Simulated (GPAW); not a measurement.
# BN (Fmm2): G0W0 with GPAW, start to end, part 2 of 2

How does a plane-wave GW calculation on BN (Fmm2) run from the first input to the gap?

GPAW 26.7.0; LDA and many-body steps on it, plane waves. Known limits of the many-body steps: not at the basis limit; coarse k mesh.

So far. Step 3 (Bands along the symmetry lines): The gap is 3.579 eV, −0.073 eV from the run before at this level. Step 4 (Empty states on the mesh, 6×6×6 mesh, 40 bands): On this mesh the gap is 3.651 eV.

## 5. Screening and self-energy, 6×6×6 mesh, 30 bands, screening to 80 eV

G0W0 replaces the xc potential by the self-energy, built once from these orbitals. Only a window of levels is corrected, while the sums run over the empty bands that the input names.

This step: G0W0 on LDA, plane waves, PAW.

run.py reads:

```python
import json
import numpy as np
from gpaw.mpi import world
from gpaw.response.g0w0 import G0W0

gw = G0W0('full.gpw',
    filename='gw',
    kpts=[0, 2, 3, 38],
    bands=(2, 6),
    ecut=80,
    nbands=30,
    integrate_gamma='WS',
    ppa=True)
gw.calculate()
res = {mode: {k: v for k, v in r.items() if k != 'sigma_eskwn'}
       for mode, r in gw.all_results.items()}

if world.rank == 0:
    with open('result.json', 'w') as f:
        json.dump(res, f, default=lambda x: x.tolist())
```

Command:

```console
> mpirun -n 4 gpaw python run.py
```

Numbers of over 12 decimals in the logs are rounded to 6 here.

Output:

```text
Using integrator: PointIntegrator
FrequencyGridDescriptor(from 0.000+0.000j to 0.000+27.211j eV, 2 points)
Nonperiodic BCs:  [False False False]
Using integrator: PointIntegrator
FrequencyGridDescriptor(from 0.000+0.000j to 0.000+27.211j eV, 2 points)
Nonperiodic BCs:  [False False False]
  ___  _ _ _
 |   || | | |
 | | || | | |
 |__ ||_____|
 |___|

BZ k-points: Symmetries present (total): 4

  [... matrices ...]
216 k-points: 6 x 6 x 6 Monkhorst-Pack grid + [1/12,1/12,1/12]
46 k-points in the irreducible part of the Brillouin zone
       k-points in crystal coordinates                weights
   0:     0.00000000    0.00000000    0.00000000          1/216
   1:     0.00000000    0.16666667    0.16666667          2/216
   2:     0.00000000    0.33333333    0.33333333          2/216
   3:     0.00000000    0.50000000    0.50000000          1/216
   4:     0.16666667   -0.33333333    0.50000000          2/216
   5:     0.16666667    0.00000000    0.16666667          2/216
   6:     0.16666667    0.16666667    0.00000000          2/216
   7:     0.16666667    0.16666667    0.16666667          8/216
   8:     0.16666667    0.16666667    0.33333333          4/216
   9:     0.16666667    0.33333333    0.16666667          4/216
          ...
  45:     0.50000000    0.50000000    0.50000000          4/216

Distributing spins, k-points and bands (1 x 4 x 4) over 4 processes
Number of blocks: 1

Quasi particle states:
k-points (IBZ indices): [0, 2, 3, 38]
Band range: (2, 6)
  [... matrices ...]
Computational parameters:
Plane wave cut-off: 80 eV
Number of bands: 30
Coulomb cutoff: None
Broadening: 0.1 eV

fxc modes: GW
Kernel: RPA
Using Godby-Needs plasmon-pole approximation:
  Fitting energy: i*E0, E0 = 1.000 Hartree
Summing all q:

Calculating screened Coulomb potential
No Coulomb truncation
FrequencyGridDescriptor(from 0.000+0.000j to 0.000+27.211j eV, 2 points)
Removing empty qpoint cache files...

Calculating chi0 body with:
    Ground state adapter containing:
    Number of spins: 1
    Number of kpoints: 216
    Number of irreducible kpoints: 46
    Number of completely occupied states: 4
    Number of partially occupied states: 4
    Occupied states memory: 0.84375 M / cpu

    Linear response parametrization:
    q_c: [1.3877787807814457e-17, 1.3877787807814457e-17, 1.3877787807814457e-17]
    Number of frequency points: 2
    Planewave cutoff: 80.0
    Number of bands: 30
    Number of planewaves: 27
    Broadening (eta): 1e-06
    comm.size: 4
    kncomm.size: 4
    blockcomm.size: 1

    Memory estimate of potentially large arrays:
        chi0_wGG: 0.022247 M / cpu
Integrating chi0 body.

Symmetries of q_c:
    Direct symmetries (Uq -> q): 4
    Indirect symmetries (TUq -> q): 4
In total 8 allowed symmetries.

  [... matrices ...]
46 groups of equivalent kpoints. 78.703704% reduction.

Integral kind: response function
Integrating chi0 head and wings.

Symmetries of q_c:
    Direct symmetries (Uq -> q): 4
    Indirect symmetries (TUq -> q): 4
In total 8 allowed symmetries.

  [... matrices ...]
46 groups of equivalent kpoints. 78.703704% reduction.

Integral kind: response function wings

Calculating chi0 body with:
    Ground state adapter containing:
    Number of spins: 1
    Number of kpoints: 216
    Number of irreducible kpoints: 46
    Number of completely occupied states: 4
    Number of partially occupied states: 4
[... the further q-points ...]

Results:
f:      Occupation numbers
eps:     KS-eigenvalues [eV]
vxc:     KS vxc [eV]
exx:     Exact exchange [eV]
sigma:   Self-energies [eV]
dsigma:  Self-energy derivatives
Z:       Renormalization factors
qp:      QP-energies [eV]

k-point 0 (0): (0.000, 0.000, 0.000)                GW
band       f     eps     vxc     exx   sigma  dsigma       Z      qp
                                                                   GW
   2   1.000   1.945 -19.372 -23.602   3.729  -0.229   0.813   1.537
   3   1.000   1.957 -19.386 -23.613   3.725  -0.229   0.814   1.549
   4   0.000   7.884  -9.040  -4.478  -3.666  -0.168   0.857   8.652
   5   0.000  14.774 -15.464  -8.168  -4.380  -0.198   0.834  17.207

k-point 1 (2): (0.000, 0.333, 0.333)                GW
band       f     eps     vxc     exx   sigma  dsigma       Z      qp
                                                                   GW
   2   1.000  -3.754 -17.516 -24.011   4.875  -0.275   0.784  -5.024
   3   1.000   3.124 -17.046 -20.186   2.694  -0.234   0.810   2.763
   4   0.000   7.533 -11.791  -6.209  -3.918  -0.196   0.836   8.924
   5   0.000  15.105  -8.716  -3.177  -4.245  -0.180   0.847  16.201

k-point 2 (3): (0.000, 0.500, 0.500)                GW
band       f     eps     vxc     exx   sigma  dsigma       Z      qp
                                                                   GW
   2   1.000  -0.893 -18.283 -23.429   4.272  -0.248   0.801  -1.592
   3   1.000   1.879 -15.641 -19.218   2.838  -0.236   0.809   1.281
   4   0.000   7.019 -11.274  -6.238  -3.566  -0.187   0.842   8.257
   5   0.000  13.251 -14.714  -8.241  -4.426  -0.200   0.834  14.958

k-point 3 (38): (0.500, 0.333, -0.167)                GW
band       f     eps     vxc     exx   sigma  dsigma       Z      qp
                                                                   GW
   2   1.000  -3.824 -17.425 -23.930   4.879  -0.275   0.784  -5.100
   3   1.000   3.368 -17.399 -20.444   2.682  -0.235   0.810   3.074
   4   0.000   8.137 -12.276  -6.385  -4.085  -0.201   0.833   9.641
   5   0.000  15.853 -11.941  -5.349  -4.716  -0.217   0.821  17.395
```

Run time: 63 s. Hardware: 4 MPI ranks of Arm Neoverse V2, shared host; peak memory 1.2 GiB.

This step gave:

```
G0W0 gap on the mesh                         : 5.183 eV
least direct G0W0 gap on the computed points : 6.161 eV
Z at the valence top                         : 0.8099
Z at the conduction bottom                   : 0.8423
starting gap on the mesh                     : 3.651 eV
k of the valence top                         : 0.5, 0.3333, -0.1667
k of the conduction bottom                   : 0, 0.5, 0.5
```

The gap on the mesh goes from 3.65 eV to 5.18 eV, a correction of +1.53 eV.

Limits: finite bands, cutoff and mesh; coarse k mesh. v1 is the top filled band, c1 the lowest empty one. The levels before and after the correction (eV, zero at the valence-band top of each column):

|  | conduction bottom | valence top |
| --- | --- | --- |
| Kohn-Sham | 3.65 | 0.00 |
| G0W0 | 5.18 | 0.00 |

|  | level | energy (eV) |
| --- | --- | --- |
| Kohn-Sham | (0 0.5 0.5) v2 | -4.260 |
| Kohn-Sham | (0 0.5 0.5) v1 | -1.489 |
| Kohn-Sham | (0 0.5 0.5) c1 | 3.651 |
| Kohn-Sham | (0 0.5 0.5) c2 | 9.883 |
| Kohn-Sham | (0.5 0.333 -0.167) v2 | -7.192 |
| Kohn-Sham | (0.5 0.333 -0.167) v1 | 0.000 |
| Kohn-Sham | (0.5 0.333 -0.167) c1 | 4.769 |
| Kohn-Sham | (0.5 0.333 -0.167) c2 | 12.485 |
| G0W0 | (0 0.5 0.5) v2 | -4.666 |
| G0W0 | (0 0.5 0.5) v1 | -1.793 |
| G0W0 | (0 0.5 0.5) c1 | 5.183 |
| G0W0 | (0 0.5 0.5) c2 | 11.884 |
| G0W0 | (0.5 0.333 -0.167) v2 | -8.174 |
| G0W0 | (0.5 0.333 -0.167) v1 | 0.000 |
| G0W0 | (0.5 0.333 -0.167) c1 | 6.567 |
| G0W0 | (0.5 0.333 -0.167) c2 | 14.321 |

## 6. Where the time went

Times are wall times on 4 MPI ranks of Arm Neoverse V2, shared host, good to a factor of about two.

| step | time | share | memory (GiB) |
| --- | --- | --- | --- |
| ground state | 18 s | 17 % | 0.67 |
| bands along the symmetry lines | 6.3 s | 6 % | 0.68 |
| empty states on the mesh | 16 s | 16 % | 0.69 |
| screening and self-energy | 63 s | 61 % | 1.2 |

## 7. Results

| Property | Result |
| --- | --- |
| LDA gap | 3.58 eV, indirect |
| G0W0 gap on the mesh | 5.18 eV |
| G0W0 gap over the zone (rigid shift) | 5.11 eV |
| GW settings | 6×6×6 mesh, 30 bands, screening to 80 eV, Godby-Needs plasmon pole |
| known limits | not at the basis limit; coarse k mesh |

**Reading.** G0W0 moves the gap on the mesh from 3.65 eV to 5.18 eV (+1.53 eV), with Z of 0.81 and 0.84 at the edges. The mesh misses the band edges by 0.07 eV in all; a rigid shift gives 5.11 eV for the zone. The dearest step here is «screening and self-energy». Bands and cutoff are finite, so the gap is not at the basis limit. The miss can reach some tenths of an eV and take either sign; the mesh is an error of its own. These stock PAW sets were not made for GW. A denser mesh or path gives a starting gap of 3.58 eV: the GW mesh misses a band edge, so its gaps are not the fundamental one. The 6×6×6 mesh is coarse for this cell, which bears on the long-range parts of exchange and screening.

[Paths, hosts, dates, memory and timing lines, banners, echoed tables and standing remarks are left out of the program output.]

[Logs are printed without paths, hosts, clocks, repeated set-up lines and the standing remarks that a program may print on its own settings, such as how far it seeks lower states.]

[Runs of the session that timed out or met a known fault of the program may be left out.]

[Hosts, paths, dates, database ids (printed as entryN), source tags and the programs' standing remarks are cut or masked in the printed files.]
